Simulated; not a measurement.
## ZrO2 (P4_2/nmc): how G0W0 depends on its starting point

How much of the starting functional survives in the G0W0 gap of ZrO2 (P4_2/nmc)?

Calculated with an electronic-structure code; G0W0 on several functionals, plane waves, PAW.

In doubt: masses and optical values from hybrid runs of this build are listed as unsure (steps 3, 4), which bears on the screening that GW takes from such a start.

### 1. Starting point

The structure is tetragonal, space group P4_2/nmc (No. 137). The conventional cell has a = 3.596 Å, b = 3.596 Å, c = 5.177 Å, α = 90.00°, β = 90.00°, γ = 90.00°. Nearest to Zr lie 8 O at 2.08 to 2.37 Å. Nearest to O lie 4 Zr at 2.08 to 2.37 Å. Farther neighbours and most contacts between anions are not listed.

The cell and positions come from the Crystallography Open Database and are kept as given unless a step says otherwise. This is not the form that ZrO2 usually takes at ambient conditions.

### 2. G0W0 on PBE

Now the one-shot GW correction: screening in the RPA, then the self-energy of the levels asked for. This step takes hard PAW files.

This step: G0W0 on PBE, plane waves, PAW.

The input, input.yaml:

```yaml
crystal:
  lattice:
    - [3.5961, 0.0, 0.0]
    - [0.0, 3.5961, 0.0]
    - [0.0, 0.0, 5.177]
  atoms:
    - { symbol: Zr, position: [0.0, 0.0, 0.0] }
    - { symbol: Zr, position: [0.5, 0.5, 0.5] }
    - { symbol: O, position: [0.0, 0.5, 0.203] }
    - { symbol: O, position: [0.0, 0.5, 0.703] }
    - { symbol: O, position: [0.5, 0.0, 0.297] }
    - { symbol: O, position: [0.5, 0.0, 0.797] }
kpoints:
  mp_grid: { grid: [6, 6, 4] }
hamiltonian:
  xc: pbe
  pseudopotentials: { kind: paw, source: dft }
scf:
  occupations: { method: fixed }
gw:
  n_empty_bands: 398
  ecut_chi: 190.0
  qp_bands: [v2, c2]
  qp_kpoints: band_edges
  screening: { model: contour_deformation }
```

Started as:

```sh
$ dft run input.yaml --threads 4 --pin off --max-ram 138240MiB --backend cuda --events-out ev --progress --plain --runs-dir out --devices 1 --max-vram 26GiB
```

Numbers of over 12 decimals in the logs are rounded to 6 here.

Log:

```text
GPUs: using 1 of 1 available (devices: 1).
Engine: dft, x86_64-unknown-linux-gnu
Pseudopotentials: kind: paw
Pseudopotential: Zr, paw, valence charge 12, recommended cutoff 420 eV (normal), Zr.paw
Pseudopotential: O, paw, valence charge 6, recommended cutoff 930 eV (normal), O.paw
Functional definition: PBE
  parameter kappa = 0.804
  parameter beta = 0.066725
  exchange = pbe_x(kappa = kappa, mu = beta*pi^2/3)
  correlation = pbe_c(beta = beta)
device memory: the entry about to start is reckoned to put 2.2 GiB on a device that reports 30.9 GiB free (of which the cap on the GPU budget leaves the run 26.0 GiB)
GPU FFT provider: cuFFT
GPU libraries: cuBLAS 13.8.2, cuFFT 12.4.0, cuSOLVER 12.3.4
Crystal: 6 atoms, lattice volume = 66.949 Å³
Basis set: ecut = 930 eV, 4265 PW (Γ)
Bands: 30, of which v1, the nominal top of the filled ones, is band 24 counted from 1 (23 counted from 0)
Symmetry: 16 space group operations
Space group: P42/nmc (ITA 137), of the structure as read, at distance tolerance 4.1e-5 Å
k-points: 30 of 144
Non-local potential: Zr, projectors of the file, l = 0: 3, l = 1: 3, l = 2: 3, l = 3: 2
Non-local potential: O, projectors of the file, l = 0: 2, l = 1: 2, l = 2: 1
PAW form: soft (Blöchl's): semilocal exchange-correlation on the pseudo side does not see the compensation charge
PAW one-centre angular grid: Zr, 590 points (default); XC on 64 Gauss nodes
PAW one-centre angular grid: O, 110 points (default); XC on 64 Gauss nodes
Initial density: superposition of atomic densities (chi_scale 0.1, normalization cell, long waves kept (reshape's long-wave potential 0.00 eV rms))
Initial wavefunctions: pseudopotential atomic-orbital guess
GPU buffer pool allocated for 96000 grid points (all kernels)
GPU transforms: local potential and band sums: pruned to the plane-wave sphere, on 40×40×54
Functional: x = pbe(κ = 0.804, μ = 0.219515), c = pbe(β = 0.066725)
SCF iter   1: F=—  HF=-10649.488817 eV  |F-HF|=—  |Δ(HF+E_count)|=         —  Δρ=6.13e-2  dr2=2.34e0  ethr=3.10e-3  ⟨swp⟩=4.2  Hψ=3456  notcnv=0  defer=82
preconditioner: auto → Resta (q_TF=auto, 2.581 Å⁻¹)  ε∞=4.2  [insulator: Δε(μ)=4.283 eV  Ē_g=16.951 eV  n_scr=20 (ndim 8)  ℏωp=30.1 eV  f_vac=0.000  ε∞_Penn≈4.2]
SCF iter   2: F=—  HF=-10649.118587 eV  |F-HF|=—  |Δ(HF+E_count)|=   3.70e-1  Δρ=3.50e-2  dr2=5.34e-1  ethr=3.10e-3  ⟨swp⟩=2.0  Hψ=1538  notcnv=0  defer=76
SCF iter   3: F=—  HF=-10649.099051 eV  |F-HF|=—  |Δ(HF+E_count)|=   1.95e-2  Δρ=1.50e-2  dr2=1.75e-1  ethr=1.11e-3  ⟨swp⟩=2.1  Hψ=1332  notcnv=0  defer=66
SCF iter   4: F=—  HF=-10649.096088 eV  |F-HF|=—  |Δ(HF+E_count)|=   2.96e-3  Δρ=3.66e-3  dr2=7.94e-3  ethr=3.65e-4  ⟨swp⟩=2.1  Hψ=1347  notcnv=0  defer=119
SCF iter   5: F=—  HF=-10649.101261 eV  |F-HF|=—  |Δ(HF+E_count)|=   5.17e-3  Δρ=8.81e-4  dr2=5.24e-4  ethr=1.65e-5  ⟨swp⟩=2.1  Hψ=1274  notcnv=0  defer=120
SCF iter   6: F=—  HF=-10649.101791 eV  |F-HF|=—  |Δ(HF+E_count)|=   5.30e-4  Δρ=1.93e-4  dr2=2.04e-5  ethr=1.09e-6  ⟨swp⟩=2.0  Hψ=1308  notcnv=0  defer=120
SCF iter   7: F=—  HF=-10649.101812 eV  |F-HF|=—  |Δ(HF+E_count)|=   2.10e-5  Δρ=3.69e-5  dr2=6.29e-7  ethr=4.26e-8  ⟨swp⟩=2.0  Hψ=1360  notcnv=0  defer=60
SCF iter   8: F=-10649.101812 eV  HF=-10649.101812 eV  |F-HF|=2.15e-8  |Δ(HF+E_count)|=   8.26e-7  Δρ=4.72e-6  dr2=8.39e-9  ethr=2.08e-10  ⟨swp⟩=9.0  Hψ=3446  notcnv=0
SCF 1 converged in 8 iterations: F = -10649.101812 eV  dr2 = 8.39e-9
  greatest PAW one-centre occupation: 0.959 electrons in one spin orbital (limit 2), on the Zr atom at site 1 (counted from 0), in its partial waves of l = 0
device memory: the entry about to start is reckoned to put 2.1 GiB (of the 2.4 GiB reckoned in all, the device holds 0.3 GiB already) on a device that reports 30.6 GiB free (of which the cap on the GPU budget leaves the run 25.7 GiB)
NSCF: frozen V_eff on 30 k-points, pencils in batches of 32, up to order 120
the band table was solved once the SCF had ended and its energy, with any forces and stress, was formed, with the checks that follow a solve (3646 applications of the Hamiltonian). They found nothing against the state; the energy, forces and stress were not computed again (output.eigenvalues in the input reference)
device memory: the entry about to start is reckoned to put 7.1 GiB on a device that reports 30.9 GiB free (of which the cap on the GPU budget leaves the run 26.0 GiB)
NSCF: frozen V_eff on 30 k-points
G₀W₀ screening: q 1/30
[... further progress lines ...]
SCF converged after 8 iterations
Free energy (F): -10649.101812 eV
Harris-Foulkes:  -10649.101812 eV  (|F-HF|=2.15e-8)
Internal energy: -10649.101812 eV  (E = F + TS)
E sigma→0 (E₀):  -10649.101812 eV
Fermi energy:    11.213042 eV
--- Per-component energies (eV) ---
  E_band       = -140.503928
  E_kinetic    = 1692.801631
  E_local      = -3269.211379  (includes V_loc(G=0)·N_el)
  E_nonlocal   = 973.179856
  E_hartree    = 787.262707
  E_xc         = -794.327125
  E_vxc        = -906.530940  (∫ρ·V_xc dr)
  E_paw        = -6391.937088  (= ΣΔE_a)
  E_vpaw       = -205.268076  (= ΣTr[D̂ρ^β])
  E_aug_tail   = -0.000009  (compensation charges beyond the density's cutoff)
  E_ewald      = -3646.870405
  E_smearing   = -0.000000  (= −TS)
  E_closure    = -0.000000  (closes the sum)
  Σ components = -10649.101812   (vs F -10649.101812, Δ=0.00e0)
--- Band table (eV; the first three rows and the last of 30) ---
  k-point 0: bands = [... 20 lower, 10.6840, 11.1094, 11.1094, 11.1114, 15.2399, 15.7640, 16.3501, 16.5007, ... 2 higher]
  k-point 1: bands = [... 20 lower, 10.4123, 10.4123, 11.1534, 11.1534, 15.3979, 15.9930, 16.2830, 16.4211, ... 2 higher]
  k-point 2: bands = [... 20 lower, 10.7283, 10.7283, 11.1967, 11.1967, 15.8114, 15.8114, 16.3824, 16.3824, ... 2 higher]
  k-point 29: bands = [... 20 lower, 9.8420, 9.8420, 11.1903, 11.1903, 16.4009, 16.4009, 16.8064, 16.8064, ... 2 higher]
--- G₀W₀: contour deformation, 6 samples at zero and on the imaginary axis and 1 off it, 144 q-points, 398 empty bands' worth ---
  eigenvalues of the whole cell's RPA ε∞ on this k-mesh (on a slab, of 1 + 4πα/V) = 4.9358, 5.4932, 5.4932; static W/v taken at q = 0 is 0.188752
  bands read: the sum over 422 bands ends inside a degenerate multiplet in 1 slot, whose members it reads at an even weight; the widest, k=0: bands 422 to 423 (counted from 1) at 1/2 each
  gw.qp_kpoints: band_edges: 25 of 30 stored k-points solved, in 1 pass; an edge of the gap read off the rows below is read off those points alone
    valence top: of the k-points left out ik 19 came nearest to being solved in a further pass, in band 23 (counted from 1, as in the quasiparticle table): it holds the edge there only if its correction is more favourable than any solved in that band by at least 0.526 eV; those differ by 0.089 eV
    conduction bottom: of the k-points left out ik 11 came nearest to being solved in a further pass, in band 26 (counted from 1, as in the quasiparticle table): it holds the edge there only if its correction is more favourable than any solved in that band by at least 0.468 eV; those differ by 0.175 eV
    ik  band        ε_KS         Σx   Σc(E_QP)       V_xc       Z   E_QP_lin       E_QP  E_QP is
     0    23     11.1094   -25.7288     4.2691   -20.7107  0.7544    10.3537    10.3605  root
     0    24     11.1114   -26.3263     4.3723   -21.2121  0.7552    10.3629    10.3695  root
     0    25     15.2399   -10.5880    -5.5204   -16.9397  0.8031    16.0785    16.0713  root
     0    26     15.7640   -11.0324    -5.1488   -16.9346  0.7957    16.5234    16.5174  root
     1    23     11.1534   -25.8118     4.2710   -20.7993  0.7543    10.4051    10.4118  root
     1    24     11.1534   -25.8118     4.2710   -20.7993  0.7543    10.4051    10.4118  root
     1    25     15.3979   -10.6125    -5.6091   -17.0705  0.8010    16.2546    16.2468  root
     1    26     15.9930   -11.3517    -5.2515   -17.3966  0.7917    16.7934    16.7864  root
     2    23     11.1967   -25.8896     4.2730   -20.8833  0.7540    10.4569    10.4634  root
     2    24     11.1967   -25.8896     4.2730   -20.8833  0.7540    10.4569    10.4634  root
     2    25     15.8114   -10.7085    -5.8442   -17.4467  0.7949    16.7149    16.7053  root
     2    26     15.8114   -10.7085    -5.8442   -17.4467  0.7949    16.7149    16.7053  root
     3    23     11.0411   -25.7504     4.2185   -20.7875  0.7563    10.2899    10.2966  root
     3    24     11.1675   -26.3772     4.3669   -21.2726  0.7555    10.4232    10.4298  root
     3    25     15.6782   -11.6091    -5.3684   -17.8319  0.7944    16.5405    16.5326  root
     3    26     15.9148   -11.3777    -5.1893   -17.3514  0.7929    16.7059    16.6992  root
     4    23     10.7116   -25.0548     4.1492   -20.1410  0.7545     9.9395     9.9470  root
     4    24     10.9741   -25.7118     4.2843   -20.6769  0.7541    10.2166    10.2236  root
     4    25     15.7137   -11.3222    -5.5059   -17.6936  0.7949    16.5876    16.5792  root
     4    26     16.0427   -11.5629    -5.2626   -17.6366  0.7910    16.8612    16.8538  root
     5    23     10.8097   -25.3496     4.2125   -20.3782  0.7538    10.0435    10.0508  root
     5    24     10.9752   -25.6620     4.2843   -20.6253  0.7536    10.2158    10.2228  root
     5    25     15.7779   -10.7208    -5.7754   -17.3802  0.7963    16.6711    16.6619  root
     5    26     16.0851   -11.3212    -5.7753   -18.0107  0.7891    17.0097    16.9994  root
[...]
28    23     11.0974   -26.0829     4.1905   -21.1666  0.7587    10.3655    10.3716  root
    28    24     11.0974   -26.0829     4.1905   -21.1666  0.7587    10.3655    10.3716  root
    28    25     16.3769   -11.5668    -5.7884   -18.2679  0.7833    17.3006    17.2896  root
    28    26     16.3769   -11.5668    -5.7884   -18.2679  0.7833    17.3006    17.2896  root
    29    23     11.1903   -26.1806     4.2067   -21.2588  0.7582    10.4694    10.4752  root
    29    24     11.1903   -26.1806     4.2067   -21.2588  0.7582    10.4694    10.4752  root
    29    25     16.4009   -11.4214    -5.9296   -18.2799  0.7830    17.3415    17.3299  root
    29    26     16.4009   -11.4214    -5.9296   -18.2799  0.7830    17.3415    17.3299  root
```

Elapsed: 85 s, on 1 × NVIDIA H100 80GB HBM3 (shared by 3 runs) with 4 threads of AMD EPYC 7R13 (Zen 3), shared host; peak memory 2.7 GiB; 2.7 min of CPU time.

This step gave:

| Item | Value |
| --- | --- |
| bands summed | 422 |
| RPA ε∞ on this mesh (eigenvalues) | 4.936, 5.493, 5.493 |
| plane waves in the screening matrix | 379 |
| q-points in the mesh | 144 |
| G0W0 gap on the mesh | 5.592 eV |
| k of the valence top | 0.1667, 0.1667, 0 |
| k of the conduction bottom | 0, 0, 0 |
| starting gap on the mesh | 4.027 eV |
| Z at the valence top | 0.7555 |
| Z at the conduction bottom | 0.8031 |
| least direct G0W0 gap on the computed points | 5.702 eV |

The gap on the mesh goes from 4.03 eV to 5.59 eV, a correction of +1.57 eV. Between the two edge states, bare exchange in place of the xc potential would open the gap by 11.45 eV, and correlation takes back 9.89 eV.

### 3. G0W0 on HSE06

One-shot GW remembers its start. Another functional's orbitals and levels show by how much.

This step: G0W0 on HSE06, plane waves, PAW.

input.yaml: that of step 2 with these lines changed.

```diff
@@ -15,3 +15,3 @@
 hamiltonian:
-  xc: pbe
+  xc: hse06
   pseudopotentials: { kind: paw, source: dft }
```

Log:

```text
GPUs: using 1 of 1 available (devices: 1).
[...]
davidson cushion auto → on  (no smearing: the cushion is to keep the highest requested band from converging to the state above it; pin scf.eigensolver.cushion to override)
[...]
GPU FFT provider: cuFFT
GPU libraries: cuBLAS 13.8.2, cuFFT 12.4.0, cuSOLVER 12.3.4
Crystal: 6 atoms, lattice volume = 66.949 Å³
Basis set: ecut = 930 eV, 4265 PW (Γ)
Bands: 30, of which v1, the nominal top of the filled ones, is band 24 counted from 1 (23 counted from 0)
[... 1 set-up line as in the run before ...]
[...]
k-points: 30 of 144
[...]
GPU buffer pool allocated for 96000 grid points (all kernels)
[...]
SCF iter   1: F=—  HF=-10649.415040 eV  |F-HF|=—  |Δ(HF+E_count)|=         —  Δρ=6.08e-2  dr2=2.33e0  ethr=1.00e-1  ⟨swp⟩=3.6  Hψ=2641  notcnv=0
[...]
SCF iter   5: F=-10649.099826 eV  HF=-10649.099633 eV  |F-HF|=1.93e-4  |Δ(HF+E_count)|=   3.10e-3  Δρ=9.86e-4  dr2=3.32e-4  ethr=6.80e-7  ⟨swp⟩=3.9  Hψ=4769  notcnv=0
SCF 1 stopped early in 5 iterations: F = -10649.099826 eV  dr2 = 3.32e-4
[...]
GPU FFT provider: cuFFT
GPU libraries: cuBLAS 13.8.2, cuFFT 12.4.0, cuSOLVER 12.3.4
[...]
GPU buffer pool allocated for 96000 grid points (all kernels)
[...]
Free energy (F): -10653.422299 eV
Frozen-core exchange: fock
[...]
Internal energy: -10653.422299 eV  (E = F + TS)
E sigma→0 (E₀):  -10653.422299 eV
Fermi energy:    10.166975 eV
[...]
--- Band table (eV; the first three rows and the last of 30) ---
  k-point 0: bands = [... 20 lower, 9.6543, 10.0403, 10.0718, 10.0718, 15.8412, 16.3448, 16.9928]
  k-point 1: bands = [... 20 lower, 9.2841, 9.2841, 10.1194, 10.1194, 16.0167, 16.5987, 17.0059]
  k-point 2: bands = [... 20 lower, 9.6097, 9.6097, 10.1670, 10.1670, 16.4773, 16.4773, 17.0383]
  k-point 29: bands = [... 20 lower, 8.7155, 8.7155, 10.1597, 10.1597, 17.1113, 17.1113, 17.4858]
  guard bands above this table: 3 of the run's 30 bands. The solve was not asked for them (output.publish_guard_bands: true or output.eigenvalues: true publishes all)
[...]
0    23     10.0718   -25.7709     3.8755   -21.8035  0.7888     9.9798     9.9798  root
     0    24     10.0718   -25.7709     3.8755   -21.8035  0.7888     9.9798     9.9798  root
     0    25     15.8412   -10.1991    -5.1835   -15.8422  0.8320    16.3024    16.3009  root
     0    26     16.3448   -10.4361    -4.8309   -15.6824  0.8273    16.7614    16.7602  root
     1    23     10.1194   -25.8509     3.8777   -21.8867  0.7887    10.0329    10.0329  root
     1    24     10.1194   -25.8509     3.8777   -21.8867  0.7887    10.0329    10.0329  root
     1    25     16.0167   -10.2307    -5.2546   -15.9501  0.8302    16.4830    16.4814  root
     1    26     16.5987   -10.7568    -4.9202   -16.1169  0.8241    17.0400    17.0386  root
[...]
29    23     10.1597   -26.2627     3.8387   -22.3632  0.7914    10.0989    10.0989  root
    29    24     10.1597   -26.2627     3.8387   -22.3632  0.7914    10.0989    10.0989  root
    29    25     17.1113   -10.9760    -5.5239   -16.9955  0.8160    17.6091    17.6069  root
    29    26     17.1113   -10.9760    -5.5239   -16.9955  0.8160    17.6091    17.6069  root
```

Wall time 3.6 min (1 × NVIDIA H100 80GB HBM3 (shared by 3 runs) with 4 threads); peak memory 3.7 GiB; 5.8 min of CPU time.

Numbers from this step:

* bands summed: 422
* RPA ε∞ on this mesh (eigenvalues): 3.961, 4.297, 4.297
* plane waves in the screening matrix: 379
* q-points in the mesh: 144
* G0W0 gap on the mesh: 6.202 eV
* k of the valence top: -0.5, -0.5, -0.5
* k of the conduction bottom: 0, 0, 0
* starting gap on the mesh: 5.674 eV
* Z at the valence top: 0.7914
* Z at the conduction bottom: 0.8320
* least direct G0W0 gap on the computed points: 6.321 eV

Against the run with 6×6×4 mesh, 398 empty bands, screening to 190 eV, hard PAW files on PBE, the gap moves by +0.61 eV, while the start moved by +1.65 eV.

### 4. G0W0 on PBE0

This step: G0W0 on PBE0, plane waves, PAW.

input.yaml: that of step 3 with these lines changed.

```diff
@@ -15,3 +15,3 @@
 hamiltonian:
-  xc: hse06
+  xc: pbe0
   pseudopotentials: { kind: paw, source: dft }
```

Log:

```text
GPUs: using 1 of 1 available (devices: 1).
[...]
GPU FFT provider: cuFFT
GPU libraries: cuBLAS 13.8.2, cuFFT 12.4.0, cuSOLVER 12.3.4
Crystal: 6 atoms, lattice volume = 66.949 Å³
Basis set: ecut = 930 eV, 4265 PW (Γ)
Bands: 30, of which v1, the nominal top of the filled ones, is band 24 counted from 1 (23 counted from 0)
[... 1 set-up line as in the run before ...]
[...]
k-points: 30 of 144
[...]
1    25     16.3934   -10.2148    -5.1301   -15.5458  0.8390    16.5947    16.5944  root
     1    26     16.9812   -10.7391    -4.7952   -15.7031  0.8334    17.1502    17.1500  root
[...]
29    23      9.7812   -26.2746     3.7190   -22.7596  0.8012     9.9850     9.9853  root
    29    24      9.7812   -26.2746     3.7190   -22.7596  0.8012     9.9850     9.9853  root
    29    25     17.4997   -10.9599    -5.3833   -16.5781  0.8261    17.7351    17.7347  root
    29    26     17.4997   -10.9599    -5.3833   -16.5781  0.8261    17.7351    17.7347  root
[key lines of the parts left out:]
Free energy (F): -10653.238676 eV
Fermi energy:    9.783861 eV
```

Elapsed: 3.2 min, on 1 × NVIDIA H100 80GB HBM3 (shared by 3 runs) with 4 threads; peak memory 3.6 GiB; 5 min of CPU time.

Numbers from this step:

| Quantity | Value |
| --- | --- |
| bands summed | 422 |
| RPA ε∞ on this mesh (eigenvalues) | 3.762, 4.062, 4.062 |
| plane waves in the screening matrix | 379 |
| G0W0 gap on the mesh | 6.426 eV |
| k of the valence top | -0.5, -0.5, -0.5 |
| k of the conduction bottom | 0, 0, 0 |
| starting gap on the mesh | 6.431 eV |
| least direct G0W0 gap on the computed points | 6.549 eV |

Against the run with 6×6×4 mesh, 398 empty bands, screening to 190 eV, hard PAW files on HSE06, the gap moves by +0.22 eV, while the start moved by +0.76 eV.

### 5. Side by side

All on the 6×6×4 mesh with 398 empty bands and screening to 190 eV. Times are wall times on 1 × NVIDIA H100 80GB HBM3 (shared by 3 runs) with 4 threads of AMD EPYC 7R13 (Zen 3), shared host, good to a factor of about two.

```csv
start,starting gap (eV),shift (eV),G0W0 gap (eV),RPA ε∞ (harmonic mean),"Z (valence, conduction)",time
PBE,4.03,+1.57,5.59,5.29,"0.76, 0.80",85 s
HSE06,5.67,+0.53,6.20,4.18,"0.79, 0.83",3.6 min
PBE0,6.43,−0.01,6.43,3.96,"0.80, 0.84",3.2 min
```

How the two edges are built up, in eV (the quasiparticle level is the starting level plus Σx plus Σc less Vxc):

```csv
run,edge,start,Σx,Σc,Vxc,Z,QP
PBE,valence top,11.21,-26.44,4.37,-21.34,0.76,10.48
PBE,conduction bottom,15.24,-10.59,-5.52,-16.94,0.80,16.07
HSE06,valence top,10.16,-26.26,3.84,-22.36,0.79,10.10
HSE06,conduction bottom,15.84,-10.20,-5.18,-15.84,0.83,16.30
PBE0,valence top,9.78,-26.27,3.72,-22.76,0.80,9.99
PBE0,conduction bottom,16.21,-10.18,-5.06,-15.44,0.84,16.41
```

For a hybrid start, Vxc holds its share of exact exchange.

### 6. Outcome

| Quantity | Value |
| --- | --- |
| G0W0@PBE | 5.59 eV (start 4.03 eV) |
| G0W0@HSE06 | 6.20 eV (start 5.67 eV) |
| G0W0@PBE0 | 6.43 eV (start 6.43 eV) |
| known limits | not at the basis limit; no spin-orbit coupling |

**Reading.** The starting gaps span 2.40 eV and the G0W0 gaps 0.83 eV. Between PBE and PBE0, 0.83 eV of the 2.40 eV survives, 35 %. PBE0 screens less than PBE (ε∞ 3.96 against 5.29). Of the 0.83 eV by which its G0W0 gap is higher, the correlation part gives +1.11 eV, and exchange with the one-particle terms, which follow the orbitals, −0.27 eV. The smallest correction, −0.01 eV, is on PBE0, the start nearest to reproducing itself. Bands and cutoff are finite, so the gap is not at the basis limit. The miss can reach some tenths of an eV and take either sign; the mesh is an error of its own. The many-body steps are scalar-relativistic: spin-orbit coupling is not in them.

[Paths, hosts, dates, memory and timing lines, banners, echoed tables and standing remarks are left out of the program output.]

[Logs are printed without paths, hosts, clocks, repeated set-up lines and the standing remarks that a program may print on its own settings, such as how far it seeks lower states.]

[Runs of the session that timed out or met a known fault of the program may be left out.]

[Cells called generated may have been cut or substituted from an entry of the Crystallography Open Database or the Materials Project.]

[Hosts, paths, dates, database ids (printed as entryN), source tags and the programs' standing remarks are cut or masked in the printed files.]
